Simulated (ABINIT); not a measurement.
## Quasiparticle gap of MgO (P6_3/mmc) in ABINIT

Aim: the G0W0 gap of MgO (P6_3/mmc) on LDA, step by step.

Method: LDA and many-body steps on it, plane waves, in ABINIT 10.8.3.

### 1. The structure

It takes space group P6_3/mmc (No. 194, hexagonal). Conventional cell: a = 3.486 Å, b = 3.486 Å, c = 4.178 Å, α = 90.00°, β = 90.00°, γ = 120.00°. Nearest to Mg lie 5 O at 2.01 to 2.09 Å. Nearest to O lie 5 Mg at 2.01 to 2.09 Å. Farther neighbours and most contacts between anions are not listed.

The cell and positions are those that the Materials Project relaxed with its own functionals (PBE, PBE+U or r2SCAN), kept fixed. This is not the form that MgO usually takes at ambient conditions.

### 2. Ground state

This step: ABINIT 10.8.3; DFT, LDA, plane waves, norm-conserving pseudopotentials.

The ground-state density comes first.

run.abi

```
acell 3*1.0 Angstrom
rprim 
  3.486377862706 0.000000000024 0.000000000000
  -1.743188931373 3.019291796283 0.000000000000
  0.000000000000 0.000000000000 4.178041220000
ntypat 2
znucl 12 8
natom 4
typat 1 1 2 2
xred 
  0.666666666667 0.333333333333 0.750000000000
  0.333333333333 0.666666666667 0.250000000000
  0.666666666667 0.333333333333 0.250000000000
  0.333333333333 0.666666666667 0.750000000000
pp_dirpath "pseudos"
pseudos "Mg.upf, O.upf"
ecut 38
ngkpt 6 6 6
nshiftk 1
shiftk 0 0 0
kptopt 1
chksymbreak 0
nband 22
occopt 1
tolvrs 1e-10
nstep 60
prtwf 0
indata_prefix "in"
outdata_prefix "out"
tmpdata_prefix "tmp"
```

Launch:

```bash
$ OMP_NUM_THREADS=1 mpirun -n 4 abinit run.abi > log
```

Numbers of over 12 decimals in the logs are rounded to 6 here.

The log of the run:

```text
.Version 10.8.3 of ABINIT. v10.8.2 released Aug 2026.

 Symmetries : space group P6_3/m m c (#194); Bravais hP (primitive hexag.)
================================================================================
 Values of the parameters that define the memory need of the present run
     intxc =       0    ionmov =       0      iscf =       7    lmnmax =       5
     lnmax =       5     mgfft =      45  mpssoang =       3    mqgrid =    3001
     natom =       4  nloc_mem =       1    nspden =       1   nspinor =       1
    nsppol =       1      nsym =      24    n1xccc =    2501    ntypat =       2
    occopt =       1   xclevel =       1
-    mband =          22        mffmem =           1         mkmem =           7
       mpw =        3336          nfft =       72000          nkpt =          28
================================================================================
  Rough estimation (10% accuracy) of disk space for files :
================================================================================

--------------------------------------------------------------------------------
------------- Echo of variables that govern the present computation ------------
--------------------------------------------------------------------------------
 -outvars: echo values of preprocessed input variables --------
            acell      1.8897261259E+00  1.8897261259E+00  1.8897261259E+00 Bohr

      chksymbreak           0
             ecut      3.80000000E+01 Hartree
-          fftalg         312

              ixc       -1012
              kpt      0.00000000E+00  0.00000000E+00  0.00000000E+00
                       1.66666667E-01  0.00000000E+00  0.00000000E+00
                       3.33333333E-01  0.00000000E+00  0.00000000E+00
                       5.00000000E-01  0.00000000E+00  0.00000000E+00
                       1.66666667E-01  1.66666667E-01  0.00000000E+00
                       3.33333333E-01  1.66666667E-01  0.00000000E+00
                       3.33333333E-01  3.33333333E-01  0.00000000E+00
                       0.00000000E+00  0.00000000E+00  1.66666667E-01
                       1.66666667E-01  0.00000000E+00  1.66666667E-01
   [... 17 further rows ...]
                       3.33333333E-01  1.66666667E-01  5.00000000E-01
                       3.33333333E-01  3.33333333E-01  5.00000000E-01
         kptrlatt        6    0    0      0    6    0      0    0    6
          kptrlen      3.95297960E+01
P           mkmem           7
            natom           4
            nband          22
            ngfft          40      40      45
             nkpt          28
            nstep          60
             nsym          24
           ntypat           2
              occ      2.000000  2.000000  2.000000  2.000000  2.000000  2.000000
                       2.000000  2.000000  2.000000  2.000000  2.000000  2.000000
                       2.000000  2.000000  2.000000  2.000000  0.000000  0.000000
                       0.000000  0.000000  0.000000  0.000000
            prtwf           0
            rprim      3.4863778627E+00  2.4000000000E-11  0.0000000000E+00
[...]
spgroup         194

           tolvrs      1.00000000E-10

             xred      6.6666666667E-01  3.3333333333E-01  7.5000000000E-01
[...]
znucl       12.00000    8.00000

================================================================================

 chkinp: Checking input parameters for consistency.

================================================================================
== DATASET  1 ==================================================================
-   mpi_nproc: 4, omp_nthreads: 1 (-1 if OMP is not activated)

--- !DatasetInfo
iteration_state: {dtset: 1, }
dimensions: {natom: 4, nkpt: 28, mband: 22, nsppol: 1, nspinor: 1, nspden: 1, mpw: 3336, }
cutoff_energies: {ecut:  38.0, pawecutdg:  -1.0, }
electrons: {nelect:   3.20000000E+01, charge:   0.00000000E+00, occopt:   1.00000000E+00, tsmear:   1.00000000E-02, }

 Real(R)+Recip(G) space primitive vectors, cartesian coordinates (Bohr,Bohr^-1):
 R(1)=  6.5882993  0.0000000  0.0000000  G(1)=  0.1517842  0.0876327  0.0000000
 R(2)= -3.2941497  5.7056346  0.0000000  G(2)=  0.0000000  0.1752653  0.0000000
 R(3)=  0.0000000  0.0000000  7.8953536  G(3)=  0.0000000  0.0000000  0.1266568
 Unit cell volume ucvol=  2.9678973E+02 bohr^3
 Angles (23,13,12)=  9.00000000E+01  9.00000000E+01  1.20000000E+02 degrees

 getcut: wavevector=  0.0000  0.0000  0.0000  ngfft=  40  40  45
         ecut(hartree)=     38.000   => boxcut(ratio)=   2.00828

--- Pseudopotential description ------------------------------------------------
- Mg Generated using ONCVPSP code by D. R. Hamann
- 12.00000  10.00000  180309                  znucl, zion, pspdat
12 -1012 1 -1 1510                            pspcod,pspxc,lmax,lloc,mmax
     nproj     2     2     0
  pspatm : epsatm=    9.23542517
         --- l  ekb(1:nproj) -->
[...]
pspatm: atomic psp has been read  and splines computed

- O Generated using ONCVPSP code by D. R. Hamann
-  8.00000   6.00000  201201                  znucl, zion, pspdat
12 -1012 2 -1 926                             pspcod,pspxc,lmax,lloc,mmax
     nproj     2     2     1
  pspatm : epsatm=    6.27558587
[...]
solver: {iscf: 7, nstep: 60, nline: 4, wfoptalg: 0, }
tolerances: {tolvrs: 1.00E-10, }

     iter   Etot(hartree)      deltaE(h)  residm     vres2
 ETOT  1  -151.49857675018    -1.515E+02 1.060E-01 9.478E+02
 ETOT  2  -151.50180768647    -3.231E-03 5.146E-02 9.898E+02
 ETOT  3  -151.81747876743    -3.157E-01 7.998E-03 1.834E+01
 ETOT  4  -151.82233283943    -4.854E-03 1.937E-03 6.119E-01
 ETOT  5  -151.82248406095    -1.512E-04 2.316E-03 4.100E-02
 ETOT  6  -151.82249328534    -9.224E-06 6.542E-04 8.436E-04
 ETOT  7  -151.82249351366    -2.283E-07 3.566E-04 1.675E-05
 ETOT  8  -151.82249351790    -4.244E-09 2.126E-04 2.890E-08
 ETOT  9  -151.82249351793    -2.015E-11 7.849E-05 1.991E-10
 ETOT 10  -151.82249351792     3.752E-12 1.423E-04 1.047E-12

 At SCF step   10       vres2   =  1.05E-12 < tolvrs=  1.00E-10 =>converged.

 Cartesian components of stress tensor (hartree/bohr^3)
  sigma(1 1)=  1.70735639E-04  sigma(3 2)=  0.00000000E+00
  sigma(2 2)=  1.70735639E-04  sigma(3 1)=  0.00000000E+00
  sigma(3 3)=  1.76788904E-04  sigma(2 1)= -2.97485859E-15

--- !ResultsGS
iteration_state: {dtset: 1, }
comment   : Summary of ground state results
lattice_vectors:
- [  6.5882993,   0.0000000,   0.0000000, ]
- [ -3.2941497,   5.7056346,   0.0000000, ]
- [  0.0000000,   0.0000000,   7.8953536, ]
lattice_lengths: [   6.58830,    6.58830,    7.89535, ]
lattice_angles: [ 90.000,  90.000, 120.000, ] # degrees, (23, 13, 12)
lattice_volume:   2.9678973E+02
convergence: {deltae:  3.752E-12, res2:  1.047E-12, residm:  1.423E-04, diffor: null, }
etotal    :  -1.51822494E+02
entropy   :   0.00000000E+00
fermie    :   1.07305311E-01
cartesian_stress_tensor: # hartree/bohr^3
- [  1.70735639E-04,  -2.97485859E-15,   0.00000000E+00, ]
- [ -2.97485859E-15,   1.70735639E-04,   0.00000000E+00, ]
- [  0.00000000E+00,   0.00000000E+00,   1.76788904E-04, ]
pressure_GPa:  -5.0826E+00
xred      :
- [  6.6667E-01,   3.3333E-01,   7.5000E-01, Mg]
- [  3.3333E-01,   6.6667E-01,   2.5000E-01, Mg]
- [  6.6667E-01,   3.3333E-01,   2.5000E-01,  O]
- [  3.3333E-01,   6.6667E-01,   7.5000E-01,  O]
cartesian_forces: # hartree/bohr
- [ -9.57893217E-31,   6.08343897E-30,  -0.00000000E+00, ]
- [  6.70525252E-30,   4.60866589E-30,  -0.00000000E+00, ]
- [ -6.06665704E-30,   6.08343897E-30,  -0.00000000E+00, ]
- [  3.19297739E-31,  -1.67755438E-29,  -0.00000000E+00, ]
force_length_stats: {min:   6.15839177E-30, max:   1.67785822E-29, mean:   9.91618720E-30, }

 Integrated electronic density in atomic spheres:
 ------------------------------------------------
 Atom  Sphere_radius  Integrated_density
[...]
4        2.00000          6.27526816
================================================================================

 ----iterations are completed or convergence reached----

 Mean square residual over all n,k,spin=   40.189E-08; max=  14.226E-05
 reduced coordinates (array xred) for    4 atoms
       0.666666666667      0.333333333333      0.750000000000
       0.333333333333      0.666666666667      0.250000000000
       0.666666666667      0.333333333333      0.250000000000
       0.333333333333      0.666666666667      0.750000000000
 rms dE/dt=  4.0281E-29; max dE/dt=  1.0939E-28; dE/dt below (all hartree)
    1       0.000000000000     -0.000000000000      0.000000000000
    2      -0.000000000000      0.000000000000      0.000000000000
    3       0.000000000000     -0.000000000000      0.000000000000
    4       0.000000000000      0.000000000000      0.000000000000

 cartesian coordinates (angstrom) at end:
    1      1.743189     1.006431     3.133531
    2     -1.333e-11     2.012861     1.044510
    3      1.743189     1.006431     1.044510
    4     -1.333e-11     2.012861     3.133531

 cartesian forces (hartree/bohr) at end:
    1     -0.000000     0.000000    -0.000000
    2      0.000000     0.000000    -0.000000
    3     -0.000000     0.000000    -0.000000
    4      0.000000    -0.000000    -0.000000
 frms,max,avg= 6.1877526E-30 1.6775544E-29   0.000E+00  0.000E+00  0.000E+00 h/b

 cartesian forces (eV/Angstrom) at end:
    1     -0.000000     0.000000    -0.000000
    2      0.000000     0.000000    -0.000000
    3     -0.000000     0.000000    -0.000000
    4      0.000000    -0.000000    -0.000000
 frms,max,avg= 3.1818703E-28 8.6263315E-28   0.000E+00  0.000E+00  0.000E+00 e/A
 length scales=  1.889726125908  1.889726125908  1.889726125908 bohr
              =  1.000000000000  1.000000000000  1.000000000000 angstroms
 prteigrs : about to open file out_EIG
 Fermi (or HOMO) energy (hartree) =   0.10731   Average Vxc (hartree)=  -0.40101
 Eigenvalues (hartree) for nkpt=  28  k points:
 kpt#   1, nband= 22, wtk=  0.00463, kpt=  0.0000  0.0000  0.0000 (reduced coord)
  -2.51969   -2.51919   -1.32457   -1.32385   -1.32385   -1.32282   -1.32282   -1.32170
  -0.50254   -0.44847   -0.02726    0.04350    0.04350    0.07801    0.07801    0.10731
   0.23102    0.44784    0.55092    0.55979    0.55979    0.67389
 prteigrs : prtvol=0 or 1, do not print more k-points.

--- !EnergyTerms
iteration_state     : {dtset: 1, }
comment             : Components of total free energy in Hartree
kinetic             :  9.02558112140112E+01
hartree             :  4.82316956968538E+01
xc                  : -2.38486793522920E+01
Ewald energy        : -8.55100303193723E+01
psp_core            :  3.34480817719619E+00
local_psp           : -1.42448212667399E+02
non_local_psp       : -4.18478862669187E+01
total_energy        : -1.51822493517921E+02
total_energy_eV     : -4.13130051194410E+03
band_energy         : -2.74012727464358E+01

 Cartesian components of stress tensor (hartree/bohr^3)
  sigma(1 1)=  1.70735639E-04  sigma(3 2)=  0.00000000E+00
  sigma(2 2)=  1.70735639E-04  sigma(3 1)=  0.00000000E+00
  sigma(3 3)=  1.76788904E-04  sigma(2 1)= -2.97485859E-15

-Cartesian components of stress tensor (GPa)         [Pressure= -5.0826E+00 GPa]
- sigma(1 1)=  5.02321592E+00  sigma(3 2)=  0.00000000E+00
- sigma(2 2)=  5.02321592E+00  sigma(3 1)=  0.00000000E+00
- sigma(3 3)=  5.20130913E+00  sigma(2 1)= -8.75233614E-11

== END DATASET(S) ==============================================================
================================================================================

 -outvars: echo values of variables after computation  --------
           etotal     -1.5182249352E+02
            nband          22
             nkpt          28
          spgroup         194
 [... the other variables as echoed above ...]

 Calculation completed.
```

Elapsed: 18 s, on 4 MPI ranks of Arm Neoverse V2, shared host; peak memory 0.32 GiB.

Numbers from this step:

```
total energy               : -4131.3005 eV
gap                        : 3.366 eV
k of the valence top       : 0, 0, 0
k of the conduction bottom : 0, 0, 0
least direct gap           : 3.366 eV
pressure                   : -5.083 GPa
```

The gap is direct, at Γ.

The cutoff was set for levels, not for stress, so the pressure can be off by some GPa.

(Part 1 of 3 ends here.)

[Paths, hosts, dates, memory and timing lines, banners, echoed tables and standing remarks are left out of the program output.]

[Logs are printed without paths, hosts, clocks, repeated set-up lines and the standing remarks that a program may print on its own settings, such as how far it seeks lower states.]

[Runs of the session that timed out or met a known fault of the program may be left out.]

[Hosts, paths, dates, database ids (printed as entryN), source tags and the programs' standing remarks are cut or masked in the printed files.]

[G0W0 gaps are taken among the corrected bands and points alone; a level outside them can change the order at an edge.]

[Where the unnamed code stands beside ABINIT at settings called matched, ABINIT's density can come from a denser mesh and the files from another edition; pairs whose starting gaps differed by over 0.03 eV were left out, so agreement reads better than it is.]
